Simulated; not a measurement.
**Charge state +1 of B_Be in LiBeBO3 (P-1)**

How does the lattice of LiBeBO3 (P-1) respond to B_Be at charge +1, and which states lie at the filling edge? The model is a cell of 96 host atoms with 1 Be taken out and 1 B put in.

Main program and level: unnamed code; plane-wave PAW DFT, PBEsol and r2SCAN; relaxation and single points of a defect supercell at fixed charge in a uniform background.

### Step 1. The starting structure

The cell holds 96 atoms: 16 Li, 15 Be, 17 B and 48 O. Its edges and angles: a = 9.233 Å, b = 9.349 Å, c = 11.702 Å, α = 68.2°, β = 72.1°, γ = 61.1°. It derives from LiBeBO3 (space group P-1). Nearest the centre at fractional (0.679, 0.364, 0.422): B51 at 0.00 Å, O79 at 1.57 Å, O57 at 1.62 Å, O59 at 1.66 Å, O72 at 1.72 Å, Be64 at 2.34 Å, B18 at 2.60 Å, B53 at 2.65 Å. The cell carries charge +1.

Known beforehand: the electronic dielectric constant, principal values (2.58, 2.85, 2.88), and the static one, principal values (5.65, 5.83, 6.81), computed on the host (DFPT, PBEsol).

The cell's shortest repeat is 9.2 Å.

### Step 2. Geometry, PBEsol

Each atom starts 0.05 Å or so off its site in a random direction. Forces are taken at one point at (¼, ¼, ¼). The cell holds 1 electron fewer than the neutral one, with a uniform background that keeps it neutral on the whole.

qp1.relax/input.yaml

```yaml
crystal:
  lattice:
    - [4.61668045, -0.00276014, 0.00357639]
    - [2.2582644, 4.09288163, -0.02612399]
    - [1.79108781, 1.52751063, 5.35662303]
  atoms:
    - { symbol: Li, position: [0.74320248, 0.13002834, 0.66278072] }
    - { symbol: Li, position: [0.25679752, 0.86997166, 0.33721928] }
    - { symbol: Be, position: [0.35708613, 0.72730762, 0.84405118] }
    - { symbol: Be, position: [0.64291387, 0.27269238, 0.15594882] }
    - { symbol: B, position: [0.0697098, 0.40312346, 0.76949273] }
    - { symbol: B, position: [0.9302902, 0.59687654, 0.23050727] }
    - { symbol: O, position: [0.33005692, 0.09934023, 0.76045475] }
    - { symbol: O, position: [0.66994308, 0.90065977, 0.23954525] }
    - { symbol: O, position: [0.1231854, 0.69092262, 0.70788961] }
    - { symbol: O, position: [0.8768146, 0.30907738, 0.29211039] }
    - { symbol: O, position: [0.74216276, 0.42321668, 0.83961375] }
    - { symbol: O, position: [0.25783724, 0.57678332, 0.16038625] }
  supercell: [2, 2, 2]
  defects: [{ substitution: { at: 50, symbol: B } }]
total_charge: 1
basis:
  ecutwfc: 420
  xc_grid: 2
hamiltonian:
  xc: pbesol
  pseudopotentials: { kind: paw, paw: { folder: soft_1 }, xc_functional: pbe }
kpoints:
  mp_grid: { grid: [1, 1, 1], shift: [0.25, 0.25, 0.25] }
scf:
  occupations: { method: fixed }
  max_iter: 100
output:
  forces: true
  charged_corrections:
    epsilon: [[2.82, -0.01, -0.08], [-0.01, 2.88, -0.01], [-0.08, -0.01, 2.61]]
    static_epsilon: [[5.74, -0.09, 0.01], [-0.09, 5.74, 0.04], [0.01, 0.04, 6.81]]
relax:
  f_tol: 0.02
  max_steps: 80
  random_displacement: { amplitude: 0.05, seed: 4169 }
checkpoint:
  write: "../qp1.relax.run"
  compress: false
  write_wavefunctions: true
  write_every: 100000
```

On the command line:

```console
$ dft run input.yaml --threads 4 --pin off --max-ram 7536MiB --backend cpu --events-out ev --progress --plain --runs-dir out
```

Numbers of over 12 decimals in the logs are rounded to 6 here.

The program printed:

```text
[... repeated set-up lines and file paths are left out, and long positions are rounded to six places ...]
Engine: dft, aarch64-unknown-linux-gnu
Pseudopotentials: kind: paw
Pseudopotential: Li, paw, valence charge 3, recommended cutoff 420 eV (normal), soft_1/Li.paw
Pseudopotential: Be, paw, valence charge 2, recommended cutoff 420 eV (normal), soft_1/Be.paw
Pseudopotential: B, paw, valence charge 3, recommended cutoff 420 eV (normal), soft_1/B.paw
Pseudopotential: O, paw, valence charge 6, recommended cutoff 420 eV (normal), soft_1/O.paw
Functional definition: PBEsol
  exchange = pbesol_x
  correlation = pbesol_c
Crystal: 96 atoms, lattice volume = 811.361 Å³
Basis set: ecut = 420 eV, 15875 PW (Γ), exchange–correlation on 128×128×160 points (8 copies of the dense FFT grid, shifted against one another)
Bands: 304, of which v1, the nominal top of the filled ones, is band 208 counted from 1 (207 counted from 0)
Symmetry: 1 space group operations
k-points: 1
Non-local potential: Li, projectors of the file, l = 0: 3, l = 1: 2, l = 2: 1
Non-local potential: Be, projectors of the file, l = 0: 2, l = 1: 2, l = 2: 1
Non-local potential: B, projectors of the file, l = 0: 2, l = 1: 2, l = 2: 1
Non-local potential: O, projectors of the file, l = 0: 2, l = 1: 2, l = 2: 1
PAW form: soft (Blöchl's): semilocal exchange-correlation on the pseudo side does not see the compensation charge
PAW frozen core: Be, regenerated for the run's functional, and the local potential with it (the file was generated under x = pbe(κ = 0.804, μ = 0.219515), c = pbe(β = 0.066725))
PAW frozen core: B, regenerated for the run's functional, and the local potential with it (the file was generated under x = pbe(κ = 0.804, μ = 0.219515), c = pbe(β = 0.066725))
PAW frozen core: O, regenerated for the run's functional, and the local potential with it (the file was generated under x = pbe(κ = 0.804, μ = 0.219515), c = pbe(β = 0.066725))
PAW one-centre angular grid: Li, 110 points (default); XC on 64 Gauss nodes
PAW one-centre angular grid: Be, 110 points (default); XC on 64 Gauss nodes
PAW one-centre angular grid: B, 110 points (default); XC on 64 Gauss nodes
PAW one-centre angular grid: O, 110 points (default); XC on 64 Gauss nodes
Initial density: superposition of atomic densities (chi_scale 0.1, normalization cell, long waves kept (reshape's long-wave potential 0.08 eV rms))
Initial wavefunctions: pseudopotential atomic-orbital guess
Functional: x = pbesol(κ = 0.804, μ = 0.123457), c = pbesol(β = 0.046)
SCF iter   1: F=—  HF=-34270.287041 eV  |F-HF|=—  |Δ(HF+E_count)|=         —  Δρ=1.14e-1  dr2=1.02e2  ethr=3.10e-3  ⟨swp⟩=5.0  Hψ=958  notcnv=0  defer=92
preconditioner: auto → Resta (q_TF=auto, 2.441 Å⁻¹)  ε∞=2.9  [insulator: Δε(μ)=7.297 eV  Ē_g=18.419 eV  n_scr=202 (ndim 8)  ℏωp=25.5 eV  f_vac=0.000  ε∞_Penn≈2.9]
SCF iter   2: F=—  HF=-34244.683280 eV  |F-HF|=—  |Δ(HF+E_count)|=    2.56e1  Δρ=4.49e-2  dr2=1.09e1  ethr=3.10e-3  ⟨swp⟩=3.0  Hψ=510  notcnv=0  defer=94
SCF iter   3: F=—  HF=-34242.687048 eV  |F-HF|=—  |Δ(HF+E_count)|=    2.00e0  Δρ=2.01e-2  dr2=3.15e0  ethr=2.63e-3  ⟨swp⟩=2.0  Hψ=320  notcnv=0  defer=92
SCF iter   4: F=—  HF=-34242.146112 eV  |F-HF|=—  |Δ(HF+E_count)|=   5.41e-1  Δρ=3.60e-3  dr2=8.06e-2  ethr=7.56e-4  ⟨swp⟩=4.0  Hψ=428  notcnv=0  defer=94
SCF iter   5: F=—  HF=-34242.170579 eV  |F-HF|=—  |Δ(HF+E_count)|=   2.45e-2  Δρ=2.21e-3  dr2=2.77e-2  ethr=1.94e-5  ⟨swp⟩=3.0  Hψ=491  notcnv=0  defer=94
SCF iter   6: F=—  HF=-34242.172780 eV  |F-HF|=—  |Δ(HF+E_count)|=   2.20e-3  Δρ=3.46e-4  dr2=8.53e-4  ethr=6.67e-6  ⟨swp⟩=2.0  Hψ=388  notcnv=0  defer=94
SCF iter   7: F=—  HF=-34242.174741 eV  |F-HF|=—  |Δ(HF+E_count)|=   1.96e-3  Δρ=1.57e-4  dr2=1.49e-4  ethr=2.05e-7  ⟨swp⟩=2.0  Hψ=480  notcnv=0  defer=94
SCF iter   8: F=—  HF=-34242.174774 eV  |F-HF|=—  |Δ(HF+E_count)|=   3.32e-5  Δρ=5.51e-5  dr2=1.80e-5  ethr=3.58e-8  ⟨swp⟩=2.0  Hψ=404  notcnv=0  defer=94
SCF iter   9: F=-34242.174784 eV  HF=-34242.174783 eV  |F-HF|=6.87e-7  |Δ(HF+E_count)|=   9.10e-6  Δρ=1.37e-5  dr2=1.24e-6  ethr=2.40e-9  ⟨swp⟩=4.0  Hψ=711  notcnv=0
SCF 1 converged in 9 iterations: F = -34242.174784 eV  dr2 = 1.24e-6
  greatest PAW one-centre occupation: 1.000 electrons in one spin orbital (limit 2), on the Li atom at site 85 (counted from 0), in its partial waves of l = 0
relax step   1: F+E_penalty+E_count = -34242.17478411 eV  Δ(F+E_penalty+E_count) = +0.000e0 eV  max|allowed force component| = 5.240e0 eV/Å  Δτ_max = 0.0000 Å  (9 SCF iters, dr2 threshold 1.00e-5 eV, accepted)
[... the SCF cycles and remarks between the steps are left out from here to the last step ...]
relax step   2: F+E_penalty+E_count = -34244.77159452 eV  Δ(F+E_penalty+E_count) = -2.597e0 eV  max|allowed force component| = 2.223e0 eV/Å  Δτ_max = 0.1103 Å  (6 SCF iters, dr2 threshold 1.00e-4 eV, accepted)
relax step   3: F+E_penalty+E_count = -34245.19749224 eV  Δ(F+E_penalty+E_count) = -4.259e-1 eV  max|allowed force component| = 2.247e0 eV/Å  Δτ_max = 0.2000 Å  (6 SCF iters, dr2 threshold 1.00e-4 eV, accepted)
relax step   4: F+E_penalty+E_count = -34245.83065892 eV  Δ(F+E_penalty+E_count) = -6.332e-1 eV  max|allowed force component| = 6.578e-1 eV/Å  Δτ_max = 0.2000 Å  (6 SCF iters, dr2 threshold 1.00e-4 eV, accepted)
relax step   5: F+E_penalty+E_count = -34245.87509580 eV  Δ(F+E_penalty+E_count) = -4.444e-2 eV  max|allowed force component| = 7.042e-1 eV/Å  Δτ_max = 0.0880 Å  (6 SCF iters, dr2 threshold 3.71e-5 eV, accepted)
relax step   6: F+E_penalty+E_count = -34245.79599301 eV  Δ(F+E_penalty+E_count) = +7.910e-2 eV  max|allowed force component| = 2.605e-1 eV/Å  Δτ_max = 0.2000 Å  (6 SCF iters, dr2 threshold 4.25e-5 eV, rejected (line search))
relax step   7: F+E_penalty+E_count = -34245.95156460 eV  Δ(F+E_penalty+E_count) = -7.647e-2 eV  max|allowed force component| = 6.455e-2 eV/Å  Δτ_max = 0.0634 Å  (9 SCF iters, accepted)
SCF iter   1: F=—  HF=-34245.953804 eV  |F-HF|=—  |Δ(HF+E_count)|=         —  Δρ=1.06e-3  dr2=6.39e-3  ethr=9.80e-6  ⟨swp⟩=5.0  Hψ=582  notcnv=0  defer=94
SCF iter   2: F=—  HF=-34245.952767 eV  |F-HF|=—  |Δ(HF+E_count)|=   1.04e-3  Δρ=5.31e-4  dr2=1.66e-3  ethr=1.54e-6  ⟨swp⟩=3.0  Hψ=516  notcnv=0  defer=94
SCF iter   3: F=—  HF=-34245.952580 eV  |F-HF|=—  |Δ(HF+E_count)|=   1.87e-4  Δρ=1.61e-4  dr2=1.60e-4  ethr=3.98e-7  ⟨swp⟩=2.0  Hψ=420  notcnv=0  defer=89
SCF iter   4: F=—  HF=-34245.952552 eV  |F-HF|=—  |Δ(HF+E_count)|=   2.81e-5  Δρ=4.34e-5  dr2=1.27e-5  ethr=3.84e-8  ⟨swp⟩=2.0  Hψ=401  notcnv=0  defer=87
SCF iter   5: F=—  HF=-34245.953622 eV  |F-HF|=—  |Δ(HF+E_count)|=   1.07e-3  Δρ=1.24e-5  dr2=1.04e-6  ethr=3.04e-9  ⟨swp⟩=2.0  Hψ=424  notcnv=0  defer=87
SCF iter   6: F=—  HF=-34245.953622 eV  |F-HF|=—  |Δ(HF+E_count)|=   1.27e-7  Δρ=6.16e-6  dr2=2.20e-7  ethr=2.49e-10  ⟨swp⟩=2.0  Hψ=420  notcnv=0  defer=87
SCF iter   7: F=-34245.953622 eV  HF=-34245.953622 eV  |F-HF|=4.93e-9  |Δ(HF+E_count)|=   3.88e-8  Δρ=1.39e-6  dr2=1.49e-8  ethr=2.40e-11  ⟨swp⟩=4.0  Hψ=814  notcnv=0
SCF 8 converged in 7 iterations: F = -34245.953622 eV  dr2 = 1.49e-8
relax step   8: F+E_penalty+E_count = -34245.95362183 eV  Δ(F+E_penalty+E_count) = -2.057e-3 eV  max|allowed force component| = 1.850e-2 eV/Å  Δτ_max = 0.0238 Å  (7 SCF iters, accepted)
NSCF: frozen V_eff on 1 k-points
the band table was solved once a step of the walk had ended and its energy, with any forces and stress, was formed, with the checks that follow a solve (1452 applications of the Hamiltonian). They found nothing against the state; [...]
SCF converged after 7 iterations
Free energy (F): -34245.953622 eV
Harris-Foulkes:  -34245.953622 eV  (|F-HF|=4.93e-9)
Internal energy: -34245.953622 eV  (E = F + TS)
E sigma→0 (E₀):  -34245.953622 eV
Fermi energy:    3.390693 eV
--- Per-component energies (eV) ---
  E_band       = -2462.859620
  E_kinetic    = 9590.384444
  E_local      = -21741.413930  (includes V_loc(G=0)·N_el)
  E_nonlocal   = 2438.376116
  E_hartree    = 7605.570565
  E_xc         = -4389.212563
  E_vxc        = -5498.599699  (∫ρ·V_xc dr)
  E_paw        = -10063.790447  (= ΣΔE_a)
  E_vpaw       = -2462.790237  (= ΣTr[D̂ρ^β])
  E_aug_tail   = 0.042427  (compensation charges beyond the density's cutoff)
  E_ewald      = -17687.997108
  E_core_change = 2.086875  (= ΣΔE_core)
  E_smearing   = -0.000000  (= −TS)
  E_closure    = -0.000000  (closes the sum)
  E_deformation_potential = 14.458456  (in the stress; not in F)
  Σ components = -34245.953622   (vs F -34245.953622, Δ=0.00e0)
--- Forces (eV/Å), atoms counted from 1 ---
  atom   1  Li     0.00024897     0.00372064     0.00031779
  atom   2  Li    -0.00206453     0.00001486    -0.00134628
  [... 15 atoms left out ...]
  atom  18  B     -0.00007970    -0.00239483     0.00763489
  [... 6 atoms left out ...]
  atom  25  Li    -0.00247167     0.00052295    -0.00347201
  [... 25 atoms left out ...]
  atom  51  B     -0.01256761    -0.00303014     0.00370467
  [... 1 atom left out ...]
  atom  53  B      0.00003113     0.00443690    -0.00073272
  [... 3 atoms left out ...]
  atom  57  O      0.00711747    -0.00745594    -0.00942700
  [... 1 atom left out ...]
  atom  59  O      0.00026675    -0.00301845    -0.00018514
  [... 4 atoms left out ...]
  atom  64  Be    -0.00202126     0.00761796     0.00613626
  [... 7 atoms left out ...]
  atom  72  O      0.01550866     0.00459900    -0.00035089
  [... 4 atoms left out ...]
  atom  77  B     -0.00477044    -0.00649862     0.00055055
  [... 1 atom left out ...]
  atom  79  O      0.00445786     0.00332604    -0.00620341
  [... 17 atoms left out ...]
  max |Σ_I F_I| component: 3.15e-5 eV/Å
--- Charged-cell corrections in eV (Makov–Payne, q = +1.000 e, ε = [[5.740, -0.090, 0.010], [-0.090, 5.740, 0.040], [0.010, 0.040, 6.810]]) ---
  F (periodic)     = -34245.953622  (uncorrected; the corrections below are reported, never added to it)
  E_corr1          = +0.362486  (monopole, q²α_M/2ε̄L, of the cell on which ε is isotropic)
  F Makov-Payne    = -34245.591136  (F + E_corr1; no measured alignment; for a localised charge, not one spread in a band: unchecked)
  no potential alignment in this run, which stands beside a crystal: run the host's input off dft write-host-input, and read the two finished runs by dft place-levels (neither reads a slab, a wire or a sheet, whose cell leaves a vacuum)
--- Band table (eV) ---
  k-point 0: bands = ["-38.3423", "-38.1686", "-38.1222", "-38.0717", [... 296 left out ...] "17.0534", "17.1449", "17.2277", "17.2789"]
--- Relaxed structure (8 steps of the walk, 7 accepted, 0 SCFs on fresh bases) ---
  F+E_penalty+E_count = -34245.95362183 eV   max|allowed force component| = 1.850e-2 eV/Å
  atoms:
    - { symbol: Li, position: [0.369378, 0.060757, 0.332308] }
    - { symbol: Li, position: [0.127349, 0.438014, 0.166408] }
    [... 15 atoms left out ...]
    - { symbol: B, position: [0.461237, 0.302539, 0.612285] }
    [... 6 atoms left out ...]
    - { symbol: Li, position: [0.368193, 0.569439, 0.327040] }
    [... 25 atoms left out ...]
    - { symbol: B, position: [0.675752, 0.360191, 0.426896] }
    [... 1 atom left out ...]
    - { symbol: B, position: [0.537194, 0.199401, 0.388717] }
    [... 3 atoms left out ...]
    - { symbol: O, position: [0.568339, 0.344385, 0.365468] }
    [... 1 atom left out ...]
    - { symbol: O, position: [0.854939, 0.225615, 0.415793] }
    [... 4 atoms left out ...]
    - { symbol: Be, position: [0.822548, 0.134531, 0.579904] }
    [... 7 atoms left out ...]
    - { symbol: O, position: [0.628884, 0.296772, 0.568559] }
    [... 4 atoms left out ...]
    - { symbol: B, position: [0.534493, 0.691870, 0.388240] }
    [... 1 atom left out ...]
    - { symbol: O, position: [0.665023, 0.531003, 0.387464] }
    [... 17 atoms left out ...]
```

Elapsed: 97 s, on 4 threads of Arm Neoverse V1, shared host; peak memory 1.6 GiB; 6.1 min of CPU time.

Step by step:

```csv
step,energy less that of the first step (eV),largest force component (eV/Å)
1,0.0000,5.2396
2,-2.5968,2.2229
3,-3.0227,2.2475
4,-3.6559,0.6578
5,-3.7003,0.7042
6,-3.6212,0.2605
7,-3.7768,0.0645
8,-3.7788,0.0185
```

Relaxation step 6 was tried and not accepted.

The atoms that moved most (Å, from the sites as typed, ahead of the random displacement, the mean shift of all atoms taken out):

```csv
atom,dx,dy,dz,length
O79,-0.056,-0.134,0.081,0.167
O57,0.101,0.023,0.126,0.164
O59,-0.098,0.099,-0.041,0.145
O81,0.022,-0.139,0.010,0.141
O72,-0.002,0.029,-0.122,0.126
Li50,0.007,0.009,-0.125,0.125
O7,-0.092,0.064,0.026,0.115
B5,-0.044,0.077,-0.011,0.089
```

The largest force component ends at 0.0185 eV/Å, within the tolerance of 0.02 eV/Å. The energy fell by 3.78 eV, counted from the randomly displaced start.

Neighbours of B51 at the end:

```
atom  distance (Å)
 O79         1.450
 O57         1.476
 O59         1.522
 O72         1.538
Be64         2.327
 B18         2.539
 B53         2.608
 B77         2.634
```

(Part 1 of 3 ends here.)

[Logs are printed without paths, hosts, clocks, repeated set-up lines and the standing remarks that a program may print on its own settings, such as how far it seeks lower states.]

[Hosts, paths, dates, database ids (printed as entryN), source tags and the programs' standing remarks are cut or masked in the printed files.]

[A defect's name tells the site on which it was built; relaxed atoms can leave that site.]

[For some hosts the program warned that the k-mesh of the response run may be too coarse for force constants and the static dielectric constant; such warnings are not shown here.]
